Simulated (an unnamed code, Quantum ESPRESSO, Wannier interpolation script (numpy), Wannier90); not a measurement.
# Turning the moments of FeO, part 2 of 2

Aim: see how the Hall vector of FeO follows the direction of the moments.

unnamed code; PBEsol, plane waves, spinors with spin–orbit coupling; Wannier interpolation.

So far. Step 4 (Berry-phase sums): On the meshes from coarse to fine the spin Hall component z:xy at 300 K reads -80, -86 and -83 (hbar/e) S/cm. The last step changes it by about 4 %. Step 5 (The state with spin–orbit coupling, the unnamed code): The run ends ferromagnetic, in the typed pattern.

The database entry behind the starting cell differs from later determinations by our own check (inexact against later determinations), so it need not match the best structure at ambient conditions.

## Step 6: The Wannier set

Level of this step: PBEsol plane-wave DFT on spinors with spin-orbit coupling, norm-conserving fully relativistic potentials; Wannier functions (unnamed code).

The Wannier step is made anew for this run.

Trial orbitals: Fe 4s, Fe 3d, O 2s and O 2p (20 spinor functions). The windows are counted from the Fermi energy of the run before: outer to 13.5 eV above it, frozen to 0.3 eV.

input.yaml

```yaml
crystal:
  lattice:
    - [0.0, 2.1554, 2.1554]
    - [2.1554, 0.0, 2.1554]
    - [2.1554, 2.1554, 0.0]
  atoms:
    - { symbol: Fe, position: [0.0, 0.0, 0.0], spin: 4.0, spin_axis: [0.57735027, 0.57735027, 0.57735027] }
    - { symbol: O, position: [0.5, 0.5, 0.5] }
kpoints:
  mp_grid: { grid: [8, 8, 8] }
scf:
  occupations: { method: fermi_dirac, width: 0.05 }
  n_extra_bands: 8
  max_iter: 120
  lower_state_search: "off"
hamiltonian:
  xc: pbesol
  pseudopotentials: { kind: nc_fr }
magnetization:
  noncollinear: true
  spin_orbit: true
basis:
  ecutwfc: 980.0
checkpoint:
  read: ck
  post_process_only: true
output:
  wannier:
    kmesh: [6, 6, 6]
    projections:
      - { species: Fe, l: s, shell: 4 }
      - { species: Fe, l: d, shell: 3 }
      - { species: O, l: s, shell: 2 }
      - { species: O, l: p, shell: 2 }
    seedname: w
    disentanglement: { window: [-6.36, 28.04], frozen_window: [-6.36, 14.86] }
```

Run with:

```bash
> dft run input.yaml --threads 4 --pin off --max-ram 9216MiB --backend cpu --events-out ev --progress --plain --runs-dir out
```

Numbers of over 12 decimals in the logs are rounded to 6 here.

Output:

```text
[...]
Crystal: 2 atoms, lattice volume = 20.027 Å³
Basis set: ecut = 980 eV, 1411 PW (Γ)
Bands: 30, of which v1, the nominal top of the filled ones, is band 22 counted from 1 (21 counted from 0)
Symmetry: 6 space group operations + 6 with time reversal
[...]
k-points: 65 of 512 (time reversal used)
Projection manifold: j_resolved (fully-relativistic pseudo-atomic orbitals)
[...]
--- Band table (eV; the first three rows and the last of 65) ---
  k-point 0: bands = [... 18 lower, 11.1592, 11.1747, 11.1891, 13.7837, 13.8111, 13.8343, 14.4592, 14.7132, ... 4 higher]
  k-point 1: bands = [... 18 lower, 10.9746, 11.8457, 11.8502, 13.9579, 13.9967, 14.0166, 15.1841, 15.1870, ... 4 higher]
  k-point 2: bands = [... 18 lower, 11.3000, 12.9599, 12.9652, 14.3075, 14.3966, 14.4075, 16.1472, 16.1513, ... 4 higher]
  k-point 64: bands = [... 18 lower, 11.8928, 14.0581, 14.0756, 14.9689, 14.9924, 15.1677, 17.3224, 17.3306, ... 4 higher]
[key lines of the parts left out:]
Magnetization: |M| = 3.9999 μB,  M = (+2.3093, +2.3093, +2.3093) μB
Free energy (F): -3854.874758 eV
Fermi energy:    14.567320 eV
```

The job ended after 15 s (4 threads of Arm Neoverse V2, shared host; peak memory 0.72 GiB).

The run warns that some states missed the solver's threshold; the test on the path below shows whether that reached the model.

The run wrote the overlaps, projections and energies for the next step.

## Step 7: Interpolation on dense meshes

The script again builds its own model from the overlaps and sums it.

berry.in

```
seed = w
model = projections
fermi_energy = 14.56732
temperature = 300
threads = 4
electrons = 14
moments = 2.006 2.006 2.006  0.426 0.426 0.426
meshes = 42 42 42  84 84 84  126 126 126
reduce_mesh = true
outer_window = -6.36 27.64
frozen_window = -6.36 15.11
subspace_iterations = 15
spread_steps = 150
start = atomic
broadening = 0.2
plane = -0.0 -0.5 -0.5  0 1 0  0 0 1
plane_points = 61
node_window = 0.2
node_mesh = 14
tight_binding_limit = true
bands_file = bands.tsv
path = 0 0 0  0.5 0 0.5  0.625 0.25 0.625  0.375 0.375 0.75  0 0 0  0.5 0.5 0.5
check_window = 0.54
```

Run with:

```bash
> python berry.py berry.in
```

Output:

```text
Wannier interpolation of Berry-phase quantities

 bands 34, functions 20, k-points 216 (6 6 6), neighbours 8
 states in the outer window: 20 to 25; frozen: 14 to 19
 subspace: Omega_I = 12.7856 A^2 after 15 iterations; least singular value of the projections 4.08e-01; spread descent 17 steps; share on the trial orbitals 0.9934
 total spread 14.8781 A^2
   n      centre (A)                     spread (A^2)
   1    0.0000    0.0000    0.0000     1.9521
   2    0.0000    0.0000    0.0000     2.0078
   3    0.0000    0.0000    0.0000     0.4570
   4    0.0000    0.0000    0.0000     0.4757
   5    0.0000    0.0000    0.0000     0.5442
   6    0.0000    0.0000    0.0000     0.6253
[...]
sums are averaged over 12 operations of the point group (6 with time reversal)
 Fermi level of the model for 14 electrons at 300 K: 14.5585 eV (-9 meV from the typed one)

 bands on the path within 0.54 eV of the Fermi level: miss against the run's own, r.m.s. 7.7 meV, largest 35 meV (273 levels)
 model ready after 10 s

 anomalous Hall conductivity at the Fermi level (S/cm)
   mesh            T = 0: yz          zx          xy    |  T: yz          zx          xy       seconds   points summed
   42   42   42        -70.8       -70.8       -70.8  |       -53.5       -53.5       -53.5      13.1     74088
   84   84   84        -50.6       -50.6       -50.6  |       -23.2       -23.2       -23.2      11.0     62208
  126  126  126        -22.7       -22.7       -22.7  |       -30.6       -30.6       -30.6      32.9    192456
 mesh 42 42 42: spin Hall z:xy x:yz y:zx      -9.7      -9.7      -9.7; orbital    -280.4    -280.4    -280.4; Nernst   0.041   0.041   0.041
 mesh 84 84 84: spin Hall z:xy x:yz y:zx      -8.5      -8.5      -8.5; orbital    -274.0    -274.0    -274.0; Nernst   0.147   0.147   0.147
 mesh 126 126 126: spin Hall z:xy x:yz y:zx      -9.8      -9.8      -9.8; orbital    -277.3    -277.3    -277.3; Nernst   0.113   0.113   0.113
 without the off-diagonal position elements, mesh 84 84 84, at T:       -20.8       -20.8       -20.8
 largest part removed by the averaging on the shifted mesh 42 42 42 (noise of model and mesh): ahc 18, shc 3, ohc 14

 at the Fermi level, T = 300 K: states below 14.000, density of states 1.260 /eV a cell
 anomalous Nernst conductivity yz zx xy (A/(m K)):     0.113     0.113     0.113
 plasma energies xx yy zz (eV):    4.302    4.302    4.302
 spin moment of the model (muB):    2.312    2.312    2.312
 orbital moment about the atoms (muB):   0.0433   0.0433   0.0433
 spin Hall conductivity ((hbar/e) S/cm); rows current, columns field
   x         0.0      -23.0       23.0
            18.9       -7.7       -9.8
           -18.9        9.8        7.7
   y         7.7      -18.9        9.8
            23.0        0.0      -23.0
            -9.8       18.9       -7.7
   z        -7.7       -9.8       18.9
             9.8        7.7      -18.9
           -23.0       23.0        0.0
 orbital (atom-centred) Hall conductivity ((hbar/e) S/cm); rows current, columns field
   x         0.0        9.1       -9.1
            -0.4       25.5     -277.3
             0.4      277.3      -25.5
   y       -25.5        0.4      277.3
            -9.1        0.0        9.1
          -277.3       -0.4       25.5
   z        25.5     -277.3       -0.4
           277.3      -25.5        0.4
             9.1       -9.1        0.0
[...]
curvature map on 61 x 61 points: largest |Omega| x y z (A^2)      447.9      438.7      438.7

 touching points of neighbouring bands within 0.2 eV: 4 found (8 s; the search isn't exhaustive)
    k (fractional)              lower band  E-EF (eV)  Chern number
   0.0000  -0.0213   0.0000       18       0.170 line or unresolved
  -0.3431  -0.3431  -0.3431       14       0.143       -1
  -0.3537  -0.3537  -0.3537       15       0.197       +1
   0.3537   0.3537   0.3537       15       0.197       -1

 done after 84 s
```

Run time: 84 s. Hardware: 4 threads; peak memory 0.37 GiB.

The model follows the run's bands within 0.54 eV of the Fermi energy to 7.7 meV r.m.s. and 35 meV at worst, inside the 50 and 400 meV that were set as limits.

On the meshes from coarse to fine the Hall conductivity along the spin axis at 300 K reads -93, -40 and -53 S/cm. The last step changes it by about 24 %, so the sum is not converged.

T = 300 K, mesh [126, 126, 126]; the frozen window ends at +0.5 eV, and values beyond are untested. Table of anomalous Hall conductivity, yz = zx = xy by shift of the Fermi energy, zero at the neutral filling:

```tsv
shift of the Fermi energy (eV)	anomalous Hall conductivity, yz = zx = xy (S/cm)
-1.50	-1.7
-1.40	-1.6
-1.35	-3.5
-1.25	-4.4
-1.20	-4
-1.10	-1.8
-1.00	-6.2
-0.95	-14.1
-0.85	-6.7
-0.75	9.9
-0.70	21.7
-0.60	4.4
-0.55	-5.4
-0.45	-31.9
-0.35	-47.4
-0.30	-47.2
-0.20	-34.7
-0.10	-25.1
-0.05	-23.7
0.00	-30.6
0.05	-37.7
0.10	-44.3
0.20	-117
0.30	-235
0.35	-219
0.45	-229
0.55	-192
0.60	-182
0.70	-131
0.75	-50.3
0.85	47.4
0.95	45.6
1.00	38.4
1.10	38.5
1.20	47.4
1.25	45.4
1.35	25.7
1.40	18
1.50	13.4
```

## Step 8: Side by side

```tsv
run	Hall conductivity along the spin axis (S/cm)	miss along the path near the Fermi energy, r.m.s. (eV)	Hall vector (S/cm)
spin along (0.00, 0.00, 1.00)	-197	0.00740	(0, 0, -197)
spin along (0.58, 0.58, 0.58)	-53	0.00766	(-31, -31, -31)
```

## Step 9: Results

```
Hall conductivity along the spin axis, spin along (0.00, 0.00, 1.00) : -197 S/cm
Hall conductivity along the spin axis, spin along (0.58, 0.58, 0.58) : -53 S/cm, in doubt
```

In words: The part along the spin axis is -197 and -53 S/cm for the axes in turn, a spread of 73 % of the largest, against a last mesh step of up to 13 S/cm. In doubt for spin along (0.58, 0.58, 0.58): the Hall value (not converged in the mesh). Some of the Wannier steps also ran the program's own minimisation, which isn't used in the sums. The free energies of the axes agree within 0.05 meV a cell, too close to name an easy axis. Only the intrinsic part is computed; wherever there are carriers, scattering adds side-jump and skew parts of either sign. The typed magnetic state was kept; it was not shown to be the lowest, and a real sample may order otherwise. Without a Hubbard U, semilocal functionals describe the d shells of such compounds poorly.

[Logs and program files are shortened in this print: banners, set-up blocks, solver, clock and traceback lines can be left out without a mark of their own.]

[Logs are printed without paths, hosts, clocks, repeated set-up lines and the standing remarks that a program may print on its own settings, such as how far it seeks lower states.]

[Hosts, paths, dates, database ids (printed as entryN), source tags and the programs' standing remarks are cut or masked in the printed files.]

[Where a cell is said to come from a database of computed structures, the database is the Materials Project.]

[Lattice constants of own cells that a recipe calls measured were typed without a cited source.]

[This study's Quantum ESPRESSO runs used version 7.5.]
